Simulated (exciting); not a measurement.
# BaO: the Ba L₃ edge from the Bethe–Salpeter equation, part 2 of 2

How far do the exchange and direct terms reshape the Ba L₃ edge of BaO?

exciting sodium; X-ray absorption, core-level Bethe-Salpeter equation, exchange and statically screened direct term, Tamm-Dancoff, all-electron LAPW+lo LDA.

So far. Step 6 (Exchange alone): Maxima (height): 7.2 eV (0.75), 14.7 eV (0.34), 19.1 eV (0.40) and 24.9 eV (0.42). The spectrum is that of the independent-particle run within 1 %. Step 7 (Direct term alone): Maxima (height): 2.5 eV (1.00), 17.5 eV (0.33) and 22.9 eV (0.32). The spectrum is that of the singlet run within 1 %.

The database entry behind the starting cell differs from later determinations by our own check (about 0.7 % short), so it need not match the best structure at ambient conditions.

## Step 9: A changed run

In this try the input is made faulty on purpose, to show what that does.

The input, input.xml:

```
<input>
  <title>BaO</title>
  <structure speciespath="." autormt="false" epslat="1.0e-5">
    <crystal>
      <basevect>0.0000000000 5.1967468418 5.1967468418</basevect>
      <basevect>5.1967468418 0.0000000000 5.1967468418</basevect>
      <basevect>5.1967468418 5.1967468418 0.0000000000</basevect>
    </crystal>
    <species speciesfile="Ba.xml" rmt="2.464">
      <atom coord="0.0000000000 0.0000000000 0.0000000000"/>
    </species>
    <species speciesfile="O.xml" rmt="2.300">
      <atom coord="0.5000000000 0.5000000000 0.5000000000"/>
    </species>
  </structure>
  <groundstate do="skip" xctype="LDA_PW" ngridk="4 4 4" rgkmax="7" gmaxvr="14" nempty="8" swidth="0.001" maxscl="100" epsengy="1e-5"/>
  <xs xstype="BSE" ngridk="4 4 4" ngridq="4 4 4" vkloff="0.097 0.273 0.493" rgkmax="7" nempty="33" gqmax="3" lmaxapwwf="5" lmaxemat="3" broad="0.06100" tevout="true">
    <energywindow intv="188.853 190.470" points="439"/>
    <screening screentype="full" nempty="8"/>
    <BSE xas="true" xasspecies="1" xasatom="1" xasedge="L3" bsetype="singlet" nstlxas="1 29"/>
    <qpointset>
      <qpoint>0 0 0</qpoint>
    </qpointset>
    <plan>
      <doonly task="scrgeneigvec"/>
      <doonly task="scrwritepmat"/>
      <doonly task="screen"/>
      <doonly task="scrcoulint"/>
    </plan>
  </xs>
</input>
```

The input, input.xml for the last start (plan only):

```
  <plan>
    <doonly task="bse"/>
  </plan>
```

On the command line:

```bash
$ OMP_NUM_THREADS=1 mpirun -n 2 exciting
$ OMP_NUM_THREADS=2 exciting
```

Numbers of over 12 decimals in the logs are rounded to 6 here.

Log:

```text
| EXCITING SODIUM started for task scrgeneigvec ( 401)                         =
One-shot GS runs for BSE calculations
One-shot GS runs for k+qmt/2 grids
Info(xsgeneigvec): Generating eigenvectors for Q-point      1
Using screening GS parameters.
Info(xsgeneigvec): Generation of eigenvectors finished
| EXCITING SODIUM started for task scrwritepmat ( 420)                         =
Info(writepmatxs): Momentum matrix elements finished
Info(scrwritepmat): Momentum matrix elements for screening finished
| EXCITING SODIUM started for task screen ( 430)                               =
[...]
Info(setup_bse_block): Setting up RR part of hamiltonian
Info(setup_bse_block): Singlet spin state
Info(bse): Diagonalizing RR Hamiltonian (TDA)
Info(bse): Invoking Lapack routine ZHEEVR
      7424 eigen solutions found in the interval:
         i1=       1 i2=    7424
Info(bse): Writing excition energies and oscillator strengths to text file.
Info(makespectrum_dist): Making spectrum using formula for coupling with time reversed AR basis.
Info(makespectrum_dist): Using formalism for vanishing momentum transfer.
Info(writederived): Writing quantities derived from the macroscopic dielectric function.
Info(bselauncher): Spectrum finished for iqmt=  1
Info(bselauncher): All done for BSE type singlet
```

It took 13 min on 2 MPI ranks of Arm Neoverse V1, shared host.

The input has a fault: far too few empty states in the screening. The spectrum differs from the singlet run by 28 % r.m.s. Moving the earlier curve by -1.3 eV leaves 11 %. The highest maximum lies at 1.3 eV (1.11), against 2.5 eV (1.00). The first bright state moves from -0.68 to -1.17 eV. Too few states underscreen, so the attraction is too strong.

| E (eV) | first run | this run |
| --- | --- | --- |
| -12.0 | 0.03 | 0.03 |
| -11.0 | 0.03 | 0.04 |
| -10.0 | 0.04 | 0.05 |
| -9.0 | 0.04 | 0.06 |
| -8.0 | 0.05 | 0.07 |
| -7.0 | 0.06 | 0.09 |
| -6.0 | 0.08 | 0.12 |
| -5.0 | 0.11 | 0.16 |
| -4.0 | 0.15 | 0.24 |
| -3.0 | 0.22 | 0.39 |
| -2.0 | 0.36 | 0.66 |
| -1.0 | 0.57 | 0.91 |
| 0.0 | 0.73 | 0.97 |
| 1.0 | 0.82 | 1.09 |
| 2.0 | 0.96 | 1.02 |
| 3.0 | 0.96 | 0.75 |
| 4.0 | 0.76 | 0.56 |
| 5.0 | 0.61 | 0.46 |
| 6.0 | 0.52 | 0.41 |
| 7.0 | 0.47 | 0.38 |
| 8.0 | 0.40 | 0.32 |
| 9.0 | 0.32 | 0.27 |
| 10.0 | 0.28 | 0.24 |
| 11.0 | 0.27 | 0.24 |
| 12.0 | 0.27 | 0.24 |
| 13.0 | 0.28 | 0.26 |
| 14.0 | 0.29 | 0.26 |
| 15.0 | 0.29 | 0.26 |
| 16.0 | 0.30 | 0.27 |
| 17.0 | 0.33 | 0.30 |
| 18.0 | 0.33 | 0.29 |
| 19.0 | 0.31 | 0.27 |
| 20.0 | 0.30 | 0.27 |
| 21.0 | 0.30 | 0.28 |
| 22.0 | 0.31 | 0.28 |
| 23.0 | 0.32 | 0.28 |
| 24.0 | 0.31 | 0.26 |
| 25.0 | 0.27 | 0.23 |
| 26.0 | 0.24 | 0.21 |
| 27.0 | 0.23 | 0.19 |

## Step 10: From independent particles to the full kernel

| level | curve passes 0.15 (eV) | highest maximum (eV) | its height |
| --- | --- | --- | --- |
| IP | -0.1 | 7.2 | 0.75 |
| RPA | -0.1 | 7.2 | 0.75 |
| direct only | -3.9 | 2.5 | 1.00 |
| singlet | -3.9 | 2.5 | 1.00 |

| E (eV) | IP | RPA | direct only | singlet |
| --- | --- | --- | --- | --- |
| -12.0 | 0.02 | 0.02 | 0.03 | 0.03 |
| -11.0 | 0.02 | 0.02 | 0.03 | 0.03 |
| -10.0 | 0.02 | 0.02 | 0.04 | 0.04 |
| -9.0 | 0.02 | 0.02 | 0.04 | 0.04 |
| -8.0 | 0.03 | 0.03 | 0.05 | 0.05 |
| -7.0 | 0.03 | 0.03 | 0.06 | 0.06 |
| -6.0 | 0.03 | 0.03 | 0.08 | 0.08 |
| -5.0 | 0.04 | 0.04 | 0.11 | 0.11 |
| -4.0 | 0.05 | 0.05 | 0.15 | 0.15 |
| -3.0 | 0.06 | 0.06 | 0.22 | 0.22 |
| -2.0 | 0.08 | 0.08 | 0.36 | 0.36 |
| -1.0 | 0.11 | 0.11 | 0.57 | 0.57 |
| 0.0 | 0.16 | 0.16 | 0.73 | 0.73 |
| 1.0 | 0.23 | 0.23 | 0.82 | 0.82 |
| 2.0 | 0.33 | 0.33 | 0.96 | 0.96 |
| 3.0 | 0.43 | 0.43 | 0.96 | 0.96 |
| 4.0 | 0.54 | 0.54 | 0.76 | 0.76 |
| 5.0 | 0.66 | 0.66 | 0.61 | 0.61 |
| 6.0 | 0.73 | 0.73 | 0.52 | 0.52 |
| 7.0 | 0.75 | 0.75 | 0.47 | 0.47 |
| 8.0 | 0.74 | 0.74 | 0.40 | 0.40 |
| 9.0 | 0.68 | 0.68 | 0.32 | 0.32 |
| 10.0 | 0.53 | 0.53 | 0.28 | 0.28 |
| 11.0 | 0.42 | 0.42 | 0.27 | 0.27 |
| 12.0 | 0.36 | 0.36 | 0.27 | 0.27 |
| 13.0 | 0.33 | 0.33 | 0.28 | 0.28 |
| 14.0 | 0.34 | 0.34 | 0.29 | 0.29 |
| 15.0 | 0.34 | 0.34 | 0.29 | 0.29 |
| 16.0 | 0.33 | 0.33 | 0.30 | 0.30 |
| 17.0 | 0.33 | 0.33 | 0.33 | 0.33 |
| 18.0 | 0.37 | 0.37 | 0.33 | 0.33 |
| 19.0 | 0.40 | 0.40 | 0.31 | 0.31 |
| 20.0 | 0.39 | 0.39 | 0.30 | 0.30 |
| 21.0 | 0.38 | 0.38 | 0.30 | 0.30 |
| 22.0 | 0.37 | 0.37 | 0.31 | 0.31 |
| 23.0 | 0.38 | 0.38 | 0.32 | 0.32 |
| 24.0 | 0.40 | 0.40 | 0.31 | 0.31 |
| 25.0 | 0.42 | 0.42 | 0.27 | 0.27 |
| 26.0 | 0.39 | 0.39 | 0.24 | 0.24 |
| 27.0 | 0.36 | 0.36 | 0.23 | 0.23 |

## Step 11: Summary of results

| Property | Result |
| --- | --- |
| absorber and edge | Ba L₃, atom 1 |
| surroundings | 6 O at 2.75 Å (octahedral, site symmetry m-3m) |
| first bright state | -0.68 eV from the Kohn–Sham onset, on this mesh |
| highest maximum | 2.5 eV |
| cost of the BSE run | 24 min on 2 MPI ranks of Arm Neoverse V1, shared host; the last task ran on as many threads |

In words: Is a core exciton bound? Yes on this mesh: the first bright state (over 5 % of the brightest) lies at -0.68 eV from the Kohn–Sham onset and at -0.89 eV from the lowest bare transition of its own mesh; weaker or dark states reach down to -4.99 eV. Changing the half width (eV) from 1.66 to 4.98 alters the spectrum by 33 % r.m.s. Exchange alone changes the independent-particle spectrum by 0.0 % r.m.s. Leaving exchange out of the full kernel changes the spectrum by 0.0 % r.m.s. Binding energies aren't converged on 64 k points, and fine structure above the first lines is partly noise of the mesh. Exchange and the short-range direct term aren't converged in the kernel cutoff. The zero comes from the unshifted 4×4×4 ground-state mesh; it is exact only where the band minimum lies on that mesh. The conduction states carry no spin here, so the exchange coupling to the spinor core hole is only partly held. This core level is treated alone, with no coupling to its spin–orbit partner. The Kohn–Sham onset, 5151 eV, is no photon energy (tabulated edge of the element: 5247 eV): the scale needs a rigid shift. No quasiparticle correction widens the gap or stretches the bands. Vibrations and energy-dependent lifetimes are left out. The structure is a published determination, not relaxed.

[Banner, clock and machine lines of the logs are left out without a mark of their own.]

[Logs are printed without paths, hosts, clocks, repeated set-up lines and the standing remarks that a program may print on its own settings, such as how far it seeks lower states.]

[Hosts, paths, dates, database ids (printed as entryN), source tags and the programs' standing remarks are cut or masked in the printed files.]
